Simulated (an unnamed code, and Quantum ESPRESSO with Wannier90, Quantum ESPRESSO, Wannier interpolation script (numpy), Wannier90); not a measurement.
## FeNi3: Hall conductivities by two programs

Aim: run one cell of FeNi3 through two programs and see how far the Hall conductivities agree.

Program: unnamed code, and Quantum ESPRESSO with Wannier90. Level of theory: PBE, plane waves, spinors with spin–orbit coupling; Wannier interpolation. Results are calculated unless marked as measured.

Most raw output is cut from this account.

## (1) The starting structure

The structure is cubic, space group Pm-3m (No. 221). The conventional cell has a = 3.545 Å, b = 3.545 Å, c = 3.545 Å, α = 90.00°, β = 90.00°, γ = 90.00°. Nearest to Fe lie 12 Ni at 2.51 Å. Ni has 4 Fe at 2.51 Å and 8 Ni at 2.51 Å nearest. Farther neighbours are not listed.

The cell is taken from the Crystallography Open Database. 

## (2) Self-consistent run, the unnamed code

Without spin–orbit coupling the anomalous Hall conductivity of a collinear magnet vanishes, so the run uses two-component states. It also sets the energy scale for the windows of the Wannier step. With the coupling on, the direction of the moments lowers the symmetry and decides which components may be finite. A path through the zone is solved too, as a test for the model.

Starting order: parallel moments, majority spin along (0.58, 0.58, 0.58).

Contents of input.yaml:

```yaml
crystal:
  lattice:
    - [3.545, 0.0, 0.0]
    - [0.0, 3.545, 0.0]
    - [0.0, 0.0, 3.545]
  atoms:
    - { symbol: Fe, position: [0.0, 0.0, 0.0], spin: 2.8, spin_axis: [0.57735027, 0.57735027, 0.57735027] }
    - { symbol: Ni, position: [0.0, 0.5, 0.5], spin: 0.8, spin_axis: [0.57735027, 0.57735027, 0.57735027] }
    - { symbol: Ni, position: [0.5, 0.0, 0.5], spin: 0.8, spin_axis: [0.57735027, 0.57735027, 0.57735027] }
    - { symbol: Ni, position: [0.5, 0.5, 0.0], spin: 0.8, spin_axis: [0.57735027, 0.57735027, 0.57735027] }
kpoints:
  mp_grid: { grid: [6, 6, 6] }
  band_path:
    path:
      - [0.0, 0.0, 0.0]
      - [0.0, 0.5, 0.0]
      - [0.5, 0.5, 0.0]
      - [0.0, 0.0, 0.0]
      - [0.5, 0.5, 0.5]
      - [0.0, 0.5, 0.0]
    npoints: 15
scf:
  occupations: { method: fermi_dirac, width: 0.05 }
  n_extra_bands: 36
  max_iter: 120
hamiltonian:
  xc: pbe
  pseudopotentials: { kind: nc_fr }
magnetization:
  noncollinear: true
  spin_orbit: true
basis:
  ecutwfc: 1070.0
output:
  write_bands: true
  eigenvalues: true
checkpoint:
  write: ck
```

Launch:

```sh
$ dft run input.yaml --threads 8 --pin off --max-ram 16384MiB --backend cpu --events-out ev --progress --plain --runs-dir out
```

Wall time 1.7 min (8 threads of Arm Neoverse N1, shared host); peak memory 2.5 GiB; 13 min of CPU time.

This step gave:

- Fermi energy: 18.60 eV
- magnetization: 4.935 μB

The run ends ferromagnetic, in the typed pattern.

The cutoff lies under the one recommended for these potentials, to save time; total energies need not be converged at it.

## (3) Wannier functions

Hall sums need up to millions of k-points, far too many to solve directly. Wannier functions carry the Hamiltonian from a coarse mesh to any point. States in the frozen window are kept exactly on the mesh, and the wide outer window gives the s and p orbitals states to project on.

Trial orbitals: Fe 4s, Fe 4p, Fe 3d, Ni 4s, Ni 4p and Ni 3d (72 spinor functions). The windows are counted from the Fermi energy of the run before: outer to 48.0 eV above it, frozen to 3.0 eV.

input.yaml, the sections that differ from step 2:

```yaml
kpoints:
  mp_grid: { grid: [6, 6, 6] }
checkpoint:
  read: ck
  post_process_only: true
output:
  wannier:
    kmesh: [4, 4, 4]
    projections:
      - { species: Fe, l: s, shell: 4 }
      - { species: Fe, l: p, shell: 4 }
      - { species: Fe, l: d, shell: 3 }
      - { species: Ni, l: s, shell: 4 }
      - { species: Ni, l: p, shell: 4 }
      - { species: Ni, l: d, shell: 3 }
    seedname: w
    disentanglement:
      window: [9.29, 66.6]
      frozen_window: [9.29, 21.6]
      conv_tol: 1.0e-07
      mix: 0.5
    minimise: true
    conv_tol: 1.0e-05
    max_iter: 1500
    write_tb: true
    ahc: { kmesh: [12, 12, 12], sigma_tolerance_s_per_cm: 10.0 }
# crystal, scf, hamiltonian, magnetization, basis: as in step 2
```

It took 16 min on 8 threads; peak memory 4.3 GiB; 2.1 h of CPU time.

Numbers from this step:

| Item | Value |
| --- | --- |
| gauge-invariant spread | 38.96 Å² |
| total spread | 49.72 Å² |
| line searches of the spread | 63 |
| subspace iterations | 82 |
| mean miss of frozen states between mesh points | 0.007210 eV |

The run warns that some states missed the solver's threshold; the test on the path below shows whether that reached the model.

## (4) Sums over the zone

Now the model is summed over the zone. Several meshes show the convergence; the finer ones use the symmetry of the state to skip equivalent points.

A script picks the subspace from the projections, lowers the spread by a short descent, and takes spin and orbital operators from the orthonormalised projections. Pairs of states closer than 0.02 eV are damped in the spin and orbital sums (the key broadening serves the optics alone). Meshes are rounded to multiples of the Wannier mesh, and the results are averaged over the point group, which imposes its zeros and equalities. The tops of the windows are set anew from the energies on the Wannier mesh. The key l_leaves_out drops the listed p shells from the orbital operator. Vectors are given as (σ_yz, σ_zx, σ_xy). The axis is that of the majority spin, which the programs print as a positive magnetization (up less down electrons); the magnetic moment of electrons points against their spin, so papers that count along it give the other sign.

Contents of berry.in:

```
seed = w
model = projections
fermi_energy = 18.60226
temperature = 300
threads = 8
electrons = 38
moments = 1.639 1.639 1.639  0.408 0.408 0.408  0.408 0.408 0.408  0.408 0.408 0.408
meshes = 20 20 20  40 40 40  60 60 60
reduce_mesh = true
outer_window = 9.29 66.21
frozen_window = 9.29 21.60
subspace_iterations = 15
spread_steps = 150
start = atomic
l_leaves_out = 2 7 8 9  # p shells of the metals
broadening = 0.05
plane = -0.5 -0.5 -0.0  1 0 0  0 1 0
plane_points = 61
node_window = 0.2
node_mesh = 10
tight_binding_limit = true
bands_file = bands.tsv
path = 0 0 0  0 0.5 0  0.5 0.5 0  0 0 0  0.5 0.5 0.5  0 0.5 0
check_window = 1.5
```

Launch:

```sh
$ python berry.py berry.in
```

Wall time 5.6 min (8 threads); peak memory 0.95 GiB; 27 min of CPU time.

The model follows the run's bands within 1.5 eV of the Fermi energy to 6.3 meV r.m.s. and 49 meV at worst, inside the 50 and 400 meV that were set as limits.

On the meshes from coarse to fine the Hall conductivity along the spin axis at 300 K reads 348, -39 and 278 S/cm. The last step changes it by about 114 %, so the sum is not converged.

T = 300 K, mesh [60, 60, 60]. Anomalous Hall conductivity, yz = zx = xy against shift of the Fermi energy, zero at the neutral filling:

```
shift of the Fermi energy (eV)  anomalous Hall conductivity, yz = zx = xy (S/cm)
                         -1.50                                              -291
                         -1.40                                              -277
                         -1.30                                              42.9
                         -1.20                                              -484
                         -1.10                                             -1155
                         -1.00                                             -1789
                         -0.90                                             -1373
                         -0.80                                              -363
                         -0.65                                              -181
                         -0.55                                              -508
                         -0.45                                              -382
                         -0.35                                              -306
                         -0.25                                              -189
                         -0.15                                              -148
                         -0.05                                               215
                          0.00                                               160
                          0.05                                               149
                          0.15                                               8.6
                          0.25                                               436
                          0.35                                              -371
                          0.45                                              -465
                          0.55                                               330
                          0.65                                              -139
                          0.80                                               217
                          0.90                                             -17.7
                          1.00                                              59.5
                          1.10                                               206
                          1.20                                               872
                          1.30                                               217
                          1.40                                              89.8
                          1.50                                              51.8
```

## (5) SCF on spinors, Quantum ESPRESSO

The second program starts from the same cell and the same pattern of moments (typed as fractions of the valence charge, somewhat larger).

Starting order: parallel moments, majority spin along (0.58, 0.58, 0.58).

Contents of scf.in:

```
&control
  calculation = 'scf', prefix = 'w', outdir = './tmp', pseudo_dir = './pseudo'
/
&system
  ibrav = 0, nat = 4, ntyp = 2
  ecutwfc = 83
  occupations = 'smearing', smearing = 'fd', degauss = 0.003675
  nbnd = 107
  noncolin = .true., lspinorb = .true.
  starting_magnetization(1) = 0.262, angle1(1) = 54.7356, angle2(1) = 45.0000
  starting_magnetization(2) = 0.067, angle1(2) = 54.7356, angle2(2) = 45.0000
/
&electrons
  conv_thr = 1e-09, mixing_beta = 0.4, mixing_mode = 'plain', electron_maxstep = 100
/
CELL_PARAMETERS angstrom
 3.54500000 0.00000000 0.00000000
 0.00000000 3.54500000 0.00000000
 0.00000000 0.00000000 3.54500000
ATOMIC_SPECIES
 Fe 1.0 Fe.upf
 Ni 1.0 Ni.upf
ATOMIC_POSITIONS crystal
 Fe 0.00000000 0.00000000 0.00000000
 Ni 0.00000000 0.50000000 0.50000000
 Ni 0.50000000 0.00000000 0.50000000
 Ni 0.50000000 0.50000000 0.00000000
K_POINTS automatic
 6 6 6 0 0 0
```

Launch:

```sh
$ OMP_NUM_THREADS=1 mpirun -n 8 pw.x -nk 8 -in scf.in > scf.out
```

Numbers from this step:

```yaml
fermi_energy: 18.60 eV
magnetization: 2.85, 2.85, 2.85 μB
absolute_magnetization: 5.49 μB
```

The run ends ferromagnetic, in the typed pattern.

## (6) Non-self-consistent run

This interface needs every point of a uniform mesh, without symmetry, and many empty states for the outer window.

Contents of nscf.in:

```
&control
  calculation = 'nscf', prefix = 'w', outdir = './tmp', pseudo_dir = './pseudo', verbosity = 'low'
/
&system
  ibrav = 0, nat = 4, ntyp = 2
  ecutwfc = 83
  occupations = 'smearing', smearing = 'fd', degauss = 0.003675
  nbnd = 178
  noncolin = .true., lspinorb = .true.
  starting_magnetization(1) = 0.262, angle1(1) = 54.7356, angle2(1) = 45.0000
  starting_magnetization(2) = 0.067, angle1(2) = 54.7356, angle2(2) = 45.0000
  nosym = .true., noinv = .true.
/
&electrons
  conv_thr = 1e-09, mixing_beta = 0.4, mixing_mode = 'plain', electron_maxstep = 100, diago_full_acc = .true.
/
CELL_PARAMETERS angstrom
 3.54500000 0.00000000 0.00000000
 0.00000000 3.54500000 0.00000000
 0.00000000 0.00000000 3.54500000
ATOMIC_SPECIES
 Fe 1.0 Fe.upf
 Ni 1.0 Ni.upf
ATOMIC_POSITIONS crystal
 Fe 0.00000000 0.00000000 0.00000000
 Ni 0.00000000 0.50000000 0.50000000
 Ni 0.50000000 0.00000000 0.50000000
 Ni 0.50000000 0.50000000 0.00000000
K_POINTS crystal
64
 0.0000000000 0.0000000000 0.0000000000 0.01562500
 0.0000000000 0.0000000000 0.2500000000 0.01562500
 0.0000000000 0.0000000000 0.5000000000 0.01562500
 ... (the rest of the uniform mesh)
```

Launch:

```sh
$ OMP_NUM_THREADS=1 mpirun -n 8 pw.x -nk 8 -in nscf.in > nscf.out
```

## (7) Overlaps, projections and spin matrices

Overlaps between neighbouring points give spreads and the position operator; the spin matrices serve the spin current.

Contents of pw2wan.in:

```
&inputpp
  outdir = './tmp', prefix = 'w', seedname = 'w'
  write_mmn = .true., write_amn = .true., write_spn = .true., spn_formatted = .true.
/
```

Launch:

```sh
$ OMP_NUM_THREADS=1 mpirun -n 8 pw2wannier90.x -in pw2wan.in > pw2wannier90.out
```

## (8) Subspace and localisation

Wannier90 first disentangles the subspace, then fixes the gauge.

Contents of w.win:

```
num_wann = 72
num_bands = 146
exclude_bands = 1-32
dis_win_max = 72.49
dis_froz_max = 21.6
dis_num_iter = 200
dis_conv_tol = 1e-7
dis_mix_ratio = 0.8
num_iter = 200
conv_tol = 1e-6
conv_window = 4
num_print_cycles = 50
guiding_centres = true
spinors = true
spn_formatted = true
write_u_matrices = true
begin projections
f=0.000000,0.000000,0.000000:s;p;d
f=0.000000,0.500000,0.500000:s;p;d
f=0.500000,0.000000,0.500000:s;p;d
f=0.500000,0.500000,0.000000:s;p;d
end projections
begin unit_cell_cart
ang
 3.54500000 0.00000000 0.00000000
 0.00000000 3.54500000 0.00000000
 0.00000000 0.00000000 3.54500000
end unit_cell_cart
begin atoms_frac
Fe 0.00000000 0.00000000 0.00000000
Ni 0.00000000 0.50000000 0.50000000
Ni 0.50000000 0.00000000 0.50000000
Ni 0.50000000 0.50000000 0.00000000
end atoms_frac
mp_grid = 4 4 4
begin kpoints
 0.0000000000 0.0000000000 0.0000000000
 0.0000000000 0.0000000000 0.2500000000
 0.0000000000 0.0000000000 0.5000000000
 ... (the rest of the uniform mesh)
end kpoints
```

Launch:

```sh
$ OMP_NUM_THREADS=1 mpirun -n 8 wannier90.x w > wannier90.out
```

Read from the output:

```
gauge-invariant spread : 36.21 Å²
diagonal spread        : 0.001625 Å²
off-diagonal spread    : 10.13 Å²
total spread           : 46.34 Å²
```

Interpolated by postw90 (geninterp) along a path through the zone, the model misses the run's bands near the Fermi energy by 11 meV r.m.s. (101 meV at most).

## (9) Interpolation on dense meshes

The same sums are made on Wannier90's model.

A script takes Wannier90's subspace and gauge as they are, with no iterations of its own, and reads the exact spin matrices. Pairs of states closer than 0.02 eV are damped in the spin and orbital sums (the key broadening serves the optics alone). Meshes are rounded to multiples of the Wannier mesh, and the results are averaged over the point group, which imposes its zeros and equalities. The key l_leaves_out drops the listed p shells from the orbital operator. Vectors are given as (σ_yz, σ_zx, σ_xy). The axis is that of the majority spin, which the programs print as a positive magnetization (up less down electrons); the magnetic moment of electrons points against their spin, so papers that count along it give the other sign.

Contents of berry.in:

```
seed = w
model = wannier90
reduce_mesh = true
fermi_energy = 18.60232
temperature = 300
threads = 8
electrons = 38
moments = 1.725 1.725 1.725  0.409 0.409 0.409  0.409 0.409 0.409  0.409 0.409 0.409
meshes = 20 20 20  40 40 40  60 60 60
outer_window = 9.24 72.49
frozen_window = 9.24 21.6
l_leaves_out = 2 5 8 11  # p shells of the metals
broadening = 0.1
plane = -0.5 -0.5 -0.0  1 0 0  0 1 0
plane_points = 61
node_window = 0.2
node_mesh = 10
```

Launch:

```sh
$ python berry.py berry.in
```

Run time: 4.7 min. Hardware: 8 threads; peak memory 1 GiB; 23 min of CPU time.

The model follows the run's bands within 1.5 eV of the Fermi energy to 11 meV r.m.s. and 101 meV at worst, inside the 50 and 400 meV that were set as limits.

On the meshes from coarse to fine the Hall conductivity along the spin axis at 300 K reads 124, 180 and 102 S/cm. The last step changes it by about 77 %, so the sum is not converged.

## (10) The two chains compared

Potentials: norm-conserving in the unnamed code, norm-conserving in Quantum ESPRESSO (the same PseudoDojo files). Cutoffs 1070 and 1129.3 eV, self-consistent meshes 6×6×6 and 6×6×6, smearing 0.05 and 0.05 eV.

```
                                              quantity   unnamed  Quantum ESPRESSO
          Hall conductivity along the spin axis (S/cm)       278               102
miss along the path near the Fermi energy, r.m.s. (eV)  0.006252            0.0112
```

The runs together, line yz. Anomalous Hall conductivity, yz against shift of the Fermi energy, zero at the neutral filling:

```
shift of the Fermi energy (eV)  unnamed (S/cm)  Quantum ESPRESSO (S/cm)
                         -1.50           -291                     -358
                         -1.35           29.8                     72.4
                         -1.20           -484                     -481
                         -1.05          -1569                    -1507
                         -0.95          -1638                    -1560
                         -0.80           -363                     -785
                         -0.65           -181                     -170
                         -0.50           -485                     -391
                         -0.35           -306                     -259
                         -0.20           -232                     -184
                         -0.05            215                     88.2
                          0.00            160                     58.8
                          0.05            149                     63.4
                          0.20           33.6                      161
                          0.35           -371                     -448
                          0.50            240                      3.9
                          0.65           -139                     -166
                          0.80            217                      423
                          0.95           78.9                    -21.9
                          1.05           36.6                     -163
                          1.20            872                      185
                          1.35            129                      261
                          1.50           51.8                      286
```

## (11) What came out

```
Hall conductivity along the spin axis, unnamed          : 278 S/cm
Hall conductivity along the spin axis, Quantum ESPRESSO : 102 S/cm
```

The Hall conductivities, 278 and 102, differ by 63 % of the larger, which lies inside the last mesh step of the sums (317), so no difference between the programs is shown. In doubt for the unnamed code: the Hall value (not converged in the mesh; on the coarsest mesh the averaging over the point group removed a part that isn't small against it). A shift of the Fermi energy by ±0.1 eV moves the largest component of the unnamed-code model between 73.1 and 215 S/cm, so doping, disorder or another functional can change it much. In doubt for Quantum ESPRESSO: the Hall value (not converged in the mesh; on the coarsest mesh the averaging over the point group removed a part that isn't small against it). Over the scan the two curves (yz) lie furthest apart at a shift of 1.20 eV (872 against 185), which is 38 % of the larger curve's peak. Both models are summed by one script on like meshes, so this tests the states and the Wannier functions, not the sum. The spin operators differ too: projected for the unnamed code, exact for Quantum ESPRESSO. postw90, at 0 K, on coarse meshes and at the typed Fermi energy, gives a Hall vector of (57, 79, 47) S/cm on 16×16×16; sums at 0 K on such meshes scatter, so these are rough checks. The self-consistent runs give net moments of 4.94 and 4.94 μB a cell. No headline spin Hall value is taken, since the listed components don't have their spin along these moments. Only the intrinsic part is computed; wherever there are carriers, scattering adds side-jump and skew parts of either sign. The typed magnetic state was kept; it was not shown to be the lowest, and a real sample may order otherwise.

[Logs and program files are shortened in this print: banners, set-up blocks, solver, clock and traceback lines can be left out without a mark of their own.]

[Logs are printed without paths, hosts, clocks, repeated set-up lines and the standing remarks that a program may print on its own settings, such as how far it seeks lower states.]

[Hosts, paths, dates, database ids (printed as entryN), source tags and the programs' standing remarks are cut or masked in the printed files.]

[Where a cell is said to come from a database of computed structures, the database is the Materials Project.]

[Lattice constants of own cells that a recipe calls measured were typed without a cited source.]

[This study's Quantum ESPRESSO runs used version 7.5.]
